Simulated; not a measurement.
## V_P (site 1) (+1) in a 24-atom cell of CdP2 (Pna2_1)

Wanted: the geometry of V_P (site 1) at charge +1 in CdP2 (Pna2_1), and the states that it brings. We take a cell of 24 host atoms with 1 P taken out.

Main program and level: unnamed code; plane-wave PAW DFT, LDA; relaxation and single points of a defect supercell at fixed charge in a uniform background.

### 1. Set-up

The cell holds 23 atoms: 8 Cd and 15 P. Cell: a = 7.382 Å, b = 11.016 Å, c = 11.121 Å, α = 39.0°, β = 69.8°, γ = 71.3°. It derives from CdP2 (space group Pna2_1). Nearest the centre at fractional (0.417, 0.680, 0.314): P18 at 2.16 Å, P16 at 2.20 Å, Cd7 at 2.53 Å, Cd6 at 2.55 Å, P14 at 3.55 Å, P13 at 3.55 Å, Cd5 at 3.73 Å, Cd8 at 3.77 Å. The cell carries charge +1.

The host's dielectric constants go in as inputs: (9.62, 10.11, 10.42) for the electrons alone, (11.36, 12.08, 11.43) with the ions, from a response run on this crystal (DFPT, PBEsol) at that run's own cell.

The cell's shortest repeat is 7.4 Å.

### 2. Relaxation, LDA

Each atom starts 0.05 Å or so off its site in a random direction. Forces are taken on a 2×2×2 shifted mesh. The cell holds 1 electron fewer than the neutral one, with a uniform background that keeps it neutral on the whole.

Input file qp1.relax/input.yaml:

```yaml
crystal:
  lattice:
    - [0.0, 5.33006564, 5.10757188]
    - [9.7600382, 0.0, 5.10757188]
    - [9.7600382, 5.33006564, 0.0]
  atoms:
    - { symbol: Cd, position: [0.14968593, 0.09758943, 0.25002365] }
    - { symbol: Cd, position: [0.64968593, 0.59758943, 0.75002365] }
    - { symbol: Cd, position: [0.34758943, 0.39968593, 0.25270099] }
    - { symbol: Cd, position: [0.84758943, 0.89968593, 0.75270099] }
    - { symbol: Cd, position: [0.24997635, 0.99729901, 0.85031407] }
    - { symbol: Cd, position: [0.74997635, 0.49729901, 0.35031407] }
    - { symbol: Cd, position: [0.24729901, 0.49997635, 0.65241057] }
    - { symbol: Cd, position: [0.74729901, -2.365e-05, 0.15241057] }
    - { symbol: P, position: [0.16055721, 0.43626097, 0.06991528] }
    - { symbol: P, position: [0.66055721, 0.93626097, 0.56991528] }
    - { symbol: P, position: [0.18626097, 0.91055721, 0.58326655] }
    - { symbol: P, position: [0.68626097, 0.41055721, 0.08326655] }
    - { symbol: P, position: [0.43008472, 0.16673345, 0.83944279] }
    - { symbol: P, position: [0.93008472, 0.66673345, 0.33944279] }
    - { symbol: P, position: [0.41673345, 0.68008472, 0.31373903] }
    - { symbol: P, position: [0.91673345, 0.18008472, 0.81373903] }
    - { symbol: P, position: [0.42124363, 0.98196383, 0.14015491] }
    - { symbol: P, position: [0.92124363, 0.48196383, 0.64015491] }
    - { symbol: P, position: [0.23196383, 0.67124363, 0.20663763] }
    - { symbol: P, position: [0.73196383, 0.17124363, 0.70663763] }
    - { symbol: P, position: [0.35984509, 0.04336237, 0.57875637] }
    - { symbol: P, position: [0.85984509, 0.54336237, 0.07875637] }
    - { symbol: P, position: [0.29336237, 0.60984509, 0.76803617] }
    - { symbol: P, position: [0.79336237, 0.10984509, 0.26803617] }
  supercell: [1, 1, 1]
  defects: [{ vacancy: 14 }]
total_charge: 1
basis:
  ecutwfc: 420
  xc_grid: 2
hamiltonian:
  xc: lda
  pseudopotentials: { kind: paw, paw: { folder: soft_1 }, xc_functional: pbe }
kpoints:
  mp_grid: { grid: [2, 2, 2], shift: [0.5, 0.5, 0.5] }
scf:
  occupations: { method: fixed }
  max_iter: 80
output:
  forces: true
  charged_corrections:
    epsilon: [9.62, 10.11, 10.42]
    static_epsilon: [11.36, 12.08, 11.43]
relax:
  f_tol: 0.02
  max_steps: 80
  random_displacement: { amplitude: 0.05, seed: 3831 }
checkpoint:
  write: "../qp1.relax.run"
  compress: false
  write_wavefunctions: true
  write_every: 100000
```

Started as:

```bash
$ dft run input.yaml --threads 8 --pin off --max-ram 15073MiB --backend cpu --events-out ev --progress --plain --runs-dir out
```

Numbers of over 12 decimals in the logs are rounded to 6 here.

What it wrote:

```text
[... repeated set-up lines and file paths are left out, and long positions are rounded to six places ...]
Engine: dft, aarch64-unknown-linux-gnu
Pseudopotentials: kind: paw
Pseudopotential: Cd, paw, valence charge 20, recommended cutoff 420 eV (normal), soft_1/Cd.paw
Pseudopotential: P, paw, valence charge 5, recommended cutoff 420 eV (normal), soft_1/P.paw
Functional definition: SPW92
  exchange = slater_x
  correlation = pw_c
Crystal: 23 atoms, lattice volume = 531.409 Å³
Basis set: ecut = 420 eV, 10433 PW (Γ), exchange–correlation on 100×150×150 points (8 copies of the dense FFT grid, shifted against one another)
Bands: 141, of which v1, the nominal top of the filled ones, is band 117 counted from 1 (116 counted from 0)
Symmetry: 1 space group operations
k-points: 4 of 8 (time reversal used)
Non-local potential: Cd, projectors of the file, l = 0: 3, l = 1: 2, l = 2: 2, l = 3: 1
Non-local potential: P, projectors of the file, l = 0: 2, l = 1: 2, l = 2: 1
PAW form: soft (Blöchl's): semilocal exchange-correlation on the pseudo side does not see the compensation charge
PAW frozen core: Cd, regenerated for the run's functional, and the local potential with it (the file was generated under x = pbe(κ = 0.804, μ = 0.219515), c = pbe(β = 0.066725))
PAW frozen core: P, regenerated for the run's functional, and the local potential with it (the file was generated under x = pbe(κ = 0.804, μ = 0.219515), c = pbe(β = 0.066725))
PAW one-centre angular grid: Cd, 590 points (default); XC on 64 Gauss nodes
PAW one-centre angular grid: P, 110 points (default); XC on 64 Gauss nodes
Initial density: superposition of atomic densities (chi_scale 0.1, normalization cell, long waves kept (reshape's long-wave potential 0.07 eV rms))
Initial wavefunctions: pseudopotential atomic-orbital guess
Functional: x = slater, c = lda
SCF iter   1: F=—  HF=-75842.255335 eV  |F-HF|=—  |Δ(HF+E_count)|=         —  Δρ=3.47e-2  dr2=5.97e0  ethr=3.10e-3  ⟨swp⟩=5.8  Hψ=2084  notcnv=0  defer=87
preconditioner: auto → Resta (q_TF=auto, 2.380 Å⁻¹)  ε∞=5.2  [insulator: Δε(μ)=0.386 eV  Ē_g=10.260 eV  n_scr=112 (ndim 8)  ℏωp=21.0 eV  f_vac=0.021  ε∞_Penn≈5.2]
SCF iter   2: F=—  HF=-75840.764347 eV  |F-HF|=—  |Δ(HF+E_count)|=    1.49e0  Δρ=1.76e-2  dr2=1.58e0  ethr=2.55e-3  ⟨swp⟩=3.0  Hψ=936  notcnv=0  defer=87
SCF iter   3: F=—  HF=-75840.363292 eV  |F-HF|=—  |Δ(HF+E_count)|=   4.01e-1  Δρ=5.60e-3  dr2=2.78e-1  ethr=6.77e-4  ⟨swp⟩=3.0  Hψ=627  notcnv=0  defer=88
SCF iter   4: F=—  HF=-75840.303453 eV  |F-HF|=—  |Δ(HF+E_count)|=   5.98e-2  Δρ=1.81e-3  dr2=4.76e-2  ethr=1.19e-4  ⟨swp⟩=3.0  Hψ=779  notcnv=0  defer=88
SCF iter   5: F=—  HF=-75840.300443 eV  |F-HF|=—  |Δ(HF+E_count)|=   3.01e-3  Δρ=9.76e-4  dr2=9.26e-3  ethr=2.03e-5  ⟨swp⟩=2.2  Hψ=688  notcnv=0  defer=88
SCF iter   6: F=—  HF=-75840.301065 eV  |F-HF|=—  |Δ(HF+E_count)|=   6.22e-4  Δρ=3.17e-4  dr2=8.58e-4  ethr=3.96e-6  ⟨swp⟩=2.0  Hψ=589  notcnv=0  defer=88
SCF iter   7: F=—  HF=-75840.301273 eV  |F-HF|=—  |Δ(HF+E_count)|=   2.08e-4  Δρ=8.73e-5  dr2=8.85e-5  ethr=3.67e-7  ⟨swp⟩=2.0  Hψ=679  notcnv=0  defer=88
SCF iter   8: F=-75840.301279 eV  HF=-75840.301280 eV  |F-HF|=5.74e-7  |Δ(HF+E_count)|=   6.45e-6  Δρ=2.77e-5  dr2=7.05e-6  ethr=4.27e-9  ⟨swp⟩=5.0  Hψ=2290  notcnv=0
SCF 1 converged in 8 iterations: F = -75840.301279 eV  dr2 = 7.05e-6
  greatest PAW one-centre occupation: 1.001 electrons in one spin orbital (limit 2), on the Cd atom at site 1 (counted from 0), in its partial waves of l = 0
relax step   1: F+E_penalty+E_count = -75840.30127914 eV  Δ(F+E_penalty+E_count) = +0.000e0 eV  max|allowed force component| = 1.289e0 eV/Å  Δτ_max = 0.0000 Å  (8 SCF iters, dr2 threshold 1.00e-5 eV, accepted)
[... the SCF cycles and remarks between the steps are left out from here to the last step ...]
relax step   2: F+E_penalty+E_count = -75840.83009445 eV  Δ(F+E_penalty+E_count) = -5.288e-1 eV  max|allowed force component| = 5.850e-1 eV/Å  Δτ_max = 0.1957 Å  (5 SCF iters, dr2 threshold 1.00e-4 eV, accepted)
relax step   3: F+E_penalty+E_count = -75841.08932305 eV  Δ(F+E_penalty+E_count) = -2.592e-1 eV  max|allowed force component| = 3.318e-1 eV/Å  Δτ_max = 0.1954 Å  (6 SCF iters, dr2 threshold 2.14e-5 eV, accepted)
relax step   4: F+E_penalty+E_count = -75841.27523500 eV  Δ(F+E_penalty+E_count) = -1.859e-1 eV  max|allowed force component| = 3.633e-1 eV/Å  Δτ_max = 0.1957 Å  (6 SCF iters, dr2 threshold 2.27e-5 eV, accepted)
relax step   5: F+E_penalty+E_count = -75841.33886768 eV  Δ(F+E_penalty+E_count) = -6.363e-2 eV  max|allowed force component| = 5.003e-1 eV/Å  Δτ_max = 0.1949 Å  (5 SCF iters, dr2 threshold 4.25e-5 eV, accepted)
relax step   6: F+E_penalty+E_count = -75841.38209408 eV  Δ(F+E_penalty+E_count) = -4.323e-2 eV  max|allowed force component| = 8.090e-2 eV/Å  Δτ_max = 0.0632 Å  (4 SCF iters, dr2 threshold 1.00e-4 eV, accepted)
relax step   7: F+E_penalty+E_count = -75841.38494479 eV  Δ(F+E_penalty+E_count) = -2.851e-3 eV  max|allowed force component| = 3.191e-2 eV/Å  Δτ_max = 0.0248 Å  (6 SCF iters, dr2 threshold 4.09e-7 eV, accepted)
SCF iter   1: F=—  HF=-75841.385787 eV  |F-HF|=—  |Δ(HF+E_count)|=         —  Δρ=5.91e-4  dr2=1.22e-3  ethr=5.71e-6  ⟨swp⟩=7.0  Hψ=1427  notcnv=0  defer=88
SCF iter   2: F=—  HF=-75841.385511 eV  |F-HF|=—  |Δ(HF+E_count)|=   2.76e-4  Δρ=3.23e-4  dr2=3.24e-4  ethr=5.22e-7  ⟨swp⟩=2.0  Hψ=717  notcnv=0  defer=88
SCF iter   3: F=—  HF=-75841.385455 eV  |F-HF|=—  |Δ(HF+E_count)|=   5.57e-5  Δρ=3.99e-5  dr2=1.04e-5  ethr=1.39e-7  ⟨swp⟩=2.0  Hψ=761  notcnv=0  defer=88
SCF iter   4: F=—  HF=-75841.385855 eV  |F-HF|=—  |Δ(HF+E_count)|=   3.99e-4  Δρ=1.39e-5  dr2=1.25e-6  ethr=4.44e-9  ⟨swp⟩=2.5  Hψ=838  notcnv=0  defer=88
SCF iter   5: F=—  HF=-75841.385855 eV  |F-HF|=—  |Δ(HF+E_count)|=   3.12e-8  Δρ=5.62e-6  dr2=2.40e-7  ethr=5.33e-10  ⟨swp⟩=2.0  Hψ=855  notcnv=0  defer=88
SCF iter   6: F=-75841.385855 eV  HF=-75841.385855 eV  |F-HF|=1.45e-8  |Δ(HF+E_count)|=   7.65e-9  Δρ=2.08e-6  dr2=3.08e-8  ethr=4.27e-11  ⟨swp⟩=6.0  Hψ=1925  notcnv=0
SCF 8 converged in 6 iterations: F = -75841.385855 eV  dr2 = 3.08e-8
relax step   8: F+E_penalty+E_count = -75841.38585467 eV  Δ(F+E_penalty+E_count) = -9.099e-4 eV  max|allowed force component| = 1.531e-2 eV/Å  Δτ_max = 0.0130 Å  (6 SCF iters, accepted)
NSCF: frozen V_eff on 4 k-points
the band table was solved once a step of the walk had ended and its energy, with any forces and stress, was formed, with the checks that follow a solve (2794 applications of the Hamiltonian). They found nothing against the state; [...]
SCF converged after 6 iterations
Free energy (F): -75841.385855 eV
Harris-Foulkes:  -75841.385855 eV  (|F-HF|=1.45e-8)
Internal energy: -75841.385855 eV  (E = F + TS)
E sigma→0 (E₀):  -75841.385855 eV
Fermi energy:    7.161398 eV
--- Per-component energies (eV) ---
  E_band       = -4094.805140
  E_kinetic    = 4547.845443
  E_local      = -34224.500025  (includes V_loc(G=0)·N_el)
  E_nonlocal   = 1507.103130
  E_hartree    = 15561.697621
  E_xc         = -2321.185292
  E_vxc        = -2479.142792  (∫ρ·V_xc dr)
  E_paw        = -39629.647491  (= ΣΔE_a)
  E_vpaw       = -4569.506846  (= ΣTr[D̂ρ^β])
  E_aug_tail   = 0.002266  (compensation charges beyond the density's cutoff)
  E_ewald      = -21290.594336
  E_core_change = 7.892829  (= ΣΔE_core)
  E_smearing   = -0.000000  (= −TS)
  E_closure    = 0.000000  (closes the sum)
  E_deformation_potential = 12.926837  (in the stress; not in F)
  Σ components = -75841.385855   (vs F -75841.385855, Δ=0.00e0)
--- Forces (eV/Å), atoms counted from 1 ---
  atom   1  Cd     0.00252683     0.00407110    -0.00340780
  atom   2  Cd     0.00552289     0.00098037     0.00338167
  atom   3  Cd     0.01184428     0.00143526     0.00091346
  atom   4  Cd    -0.00098895    -0.00422750     0.00209079
  atom   5  Cd    -0.00454040    -0.00386387     0.00001734
  atom   6  Cd     0.00481054     0.00311290    -0.00228875
  atom   7  Cd    -0.00055767     0.00139594    -0.00328179
  atom   8  Cd     0.00399365     0.00305675    -0.00152168
  atom   9  P     -0.00282228    -0.00336627     0.00245881
  atom  10  P      0.00231205     0.01036598    -0.00322728
  atom  11  P     -0.00219226    -0.00152892     0.00426114
  atom  12  P     -0.00422093    -0.01366983    -0.00638775
  atom  13  P      0.00018866     0.00315009     0.00683337
  atom  14  P      0.00194900    -0.00600139    -0.01531546
  atom  15  P     -0.00179621    -0.00708304     0.00095042
  atom  16  P     -0.00698440     0.00144293     0.00021571
  atom  17  P     -0.00787420    -0.00339760     0.00535337
  atom  18  P      0.00249378     0.01027853     0.00783967
  atom  19  P     -0.00169432     0.00362694    -0.00095791
  atom  20  P     -0.00747035    -0.00680248     0.00479201
  atom  21  P      0.00397485     0.00277202     0.00120835
  atom  22  P     -0.00099576     0.00691110     0.00467702
  atom  23  P      0.00251847    -0.00266628    -0.00861858
  max |Σ_I F_I| component: 1.39e-5 eV/Å
--- Charged-cell corrections in eV (Makov–Payne, q = +1.000 e, ε = [11.360, 12.080, 11.430]) ---
  F (periodic)     = -75841.385855  (uncorrected; the corrections below are reported, never added to it)
  E_corr1          = +0.210561  (monopole, q²α_M/2ε̄L, of the cell on which ε is isotropic)
  F Makov-Payne    = -75841.175294  (F + E_corr1; no measured alignment; for a localised charge, not one spread in a band: unchecked)
  no potential alignment in this run, which stands beside a crystal: run the host's input off dft write-host-input, and read the two finished runs by dft place-levels (neither reads a slab, a wire or a sheet, whose cell leaves a vacuum)
--- Band table (eV) ---
  k-point 0: bands = ["-94.9599", "-94.9167", "-94.6925", "-94.6897", [... 133 left out ...] "11.5677", "11.7443", "11.8892", "11.9720"]
  k-point 1: bands = ["-94.9599", "-94.9167", "-94.6925", "-94.6897", [... 133 left out ...] "11.5929", "11.7919", "11.9330", "11.9553"]
  [... further k-points left out ...]
--- Relaxed structure (8 steps of the walk, 8 accepted, 0 SCFs on fresh bases) ---
  F+E_penalty+E_count = -75841.38585467 eV   max|allowed force component| = 1.531e-2 eV/Å
  atoms:
    - { symbol: Cd, position: [0.148493, 0.088439, 0.239362] }
    - { symbol: Cd, position: [0.652861, 0.608203, 0.744668] }
    - { symbol: Cd, position: [0.349164, 0.420178, 0.245816] }
    - { symbol: Cd, position: [0.846233, 0.908891, 0.742006] }
    - { symbol: Cd, position: [0.233044, 0.994969, 0.848603] }
    - { symbol: Cd, position: [0.829633, 0.474759, 0.349763] }
    - { symbol: Cd, position: [0.220634, 0.470901, 0.702659] }
    - { symbol: Cd, position: [0.715892, -0.024978, 0.169652] }
    - { symbol: P, position: [0.169100, 0.436075, 0.065206] }
    - { symbol: P, position: [0.653030, 0.948246, 0.561392] }
    - { symbol: P, position: [0.182898, 0.921152, 0.567840] }
    - { symbol: P, position: [0.684869, 0.416256, 0.079804] }
    - { symbol: P, position: [0.422714, 0.167651, 0.830211] }
    - { symbol: P, position: [0.961982, 0.670904, 0.339607] }
    - { symbol: P, position: [0.902210, 0.173823, 0.828024] }
    - { symbol: P, position: [0.391574, 0.931639, 0.146947] }
    - { symbol: P, position: [0.916940, 0.476966, 0.649309] }
    - { symbol: P, position: [0.270426, 0.704129, 0.213318] }
    - { symbol: P, position: [0.727734, 0.176380, 0.704587] }
    - { symbol: P, position: [0.349599, 0.053442, 0.569846] }
    - { symbol: P, position: [0.867087, 0.548134, 0.069046] }
    - { symbol: P, position: [0.299848, 0.622547, 0.758790] }
    - { symbol: P, position: [0.779655, 0.112358, 0.261044] }
```

Elapsed: 32 s, on 8 threads of Arm Neoverse V2, shared host; peak memory 1.8 GiB; 4.1 min of CPU time.

Step by step:

| step | energy less that of the first step (eV) | largest force component (eV/Å) |
| --- | --- | --- |
| 1 | 0.0000 | 1.2887 |
| 2 | -0.5288 | 0.5850 |
| 3 | -0.7880 | 0.3318 |
| 4 | -0.9740 | 0.3633 |
| 5 | -1.0376 | 0.5003 |
| 6 | -1.0808 | 0.0809 |
| 7 | -1.0837 | 0.0319 |
| 8 | -1.0846 | 0.0153 |

The atoms that moved most (Å, from the sites as typed, ahead of the random displacement, the mean shift of all atoms taken out):

| atom | dx | dy | dz | length |
| --- | --- | --- | --- | --- |
| P16 | -0.417 | -0.120 | -0.407 | 0.596 |
| P18 | 0.394 | 0.242 | 0.366 | 0.589 |
| Cd6 | -0.218 | 0.423 | 0.293 | 0.559 |
| Cd7 | 0.214 | 0.127 | -0.284 | 0.377 |
| Cd8 | -0.068 | -0.074 | -0.287 | 0.304 |
| P14 | 0.050 | 0.172 | 0.185 | 0.258 |
| Cd1 | -0.186 | -0.062 | -0.052 | 0.203 |
| Cd3 | 0.140 | -0.027 | 0.114 | 0.183 |

The relaxed structure:

```xyz
23
Lattice="0.0000 5.3301 5.1076 9.7600 0.0000 5.1076 9.7600 5.3301 0.0000" Properties=species:S:1:pos:R:3 pbc="T T T"
Cd    3.1993    2.0673    1.2101
Cd   13.2041    7.4489    6.4410
Cd    6.5001    3.1713    3.9295
Cd   16.1128    8.4654    8.9644
Cd   17.9933    5.7652    6.2722
Cd    8.0474    6.2863    6.6623
Cd   11.4540    4.9212    3.5321
Cd    1.4120    4.7200    3.5289
P     4.8925    1.2489    3.0910
P    14.7341    6.4729    8.1786
P    14.5326    4.0015    5.6390
P     4.8416    4.0758    5.6241
P     9.7392    6.6782    3.0153
P     9.8626    6.9376    8.3401
P     9.7781    9.2223    5.4959
P    10.5270    2.8704    6.7584
P    10.9925    8.3482    7.1195
P     8.9543    2.5784    4.9776
P     8.5983    7.6344    4.6178
P     6.0833    4.9007    2.0586
P     6.0237    4.9896    7.2283
P    13.4819    5.6426    4.7112
P     3.6444    5.5470    4.5560
```

The largest force component ends at 0.0153 eV/Å, within the tolerance of 0.02 eV/Å. The energy fell by 1.08 eV, counted from the randomly displaced start.

Neighbours of the ideal centre at the end:

| atom | distance (Å) |
| --- | --- |
| P18 | 1.636 |
| P16 | 1.752 |
| Cd7 | 2.901 |
| Cd6 | 3.095 |
| P14 | 3.297 |
| Cd8 | 3.473 |
| P13 | 3.583 |
| Cd3 | 3.682 |

Among the atoms that came to bonding distance: P16–P18 2.39 Å (from 3.55).

[end of part 1 of 2]

[Logs are printed without paths, hosts, clocks, repeated set-up lines and the standing remarks that a program may print on its own settings, such as how far it seeks lower states.]

[Hosts, paths, dates, database ids (printed as entryN), source tags and the programs' standing remarks are cut or masked in the printed files.]

[A defect's name tells the site on which it was built; relaxed atoms can leave that site.]

[For some hosts the program warned that the k-mesh of the response run may be too coarse for force constants and the static dielectric constant; such warnings are not shown here.]
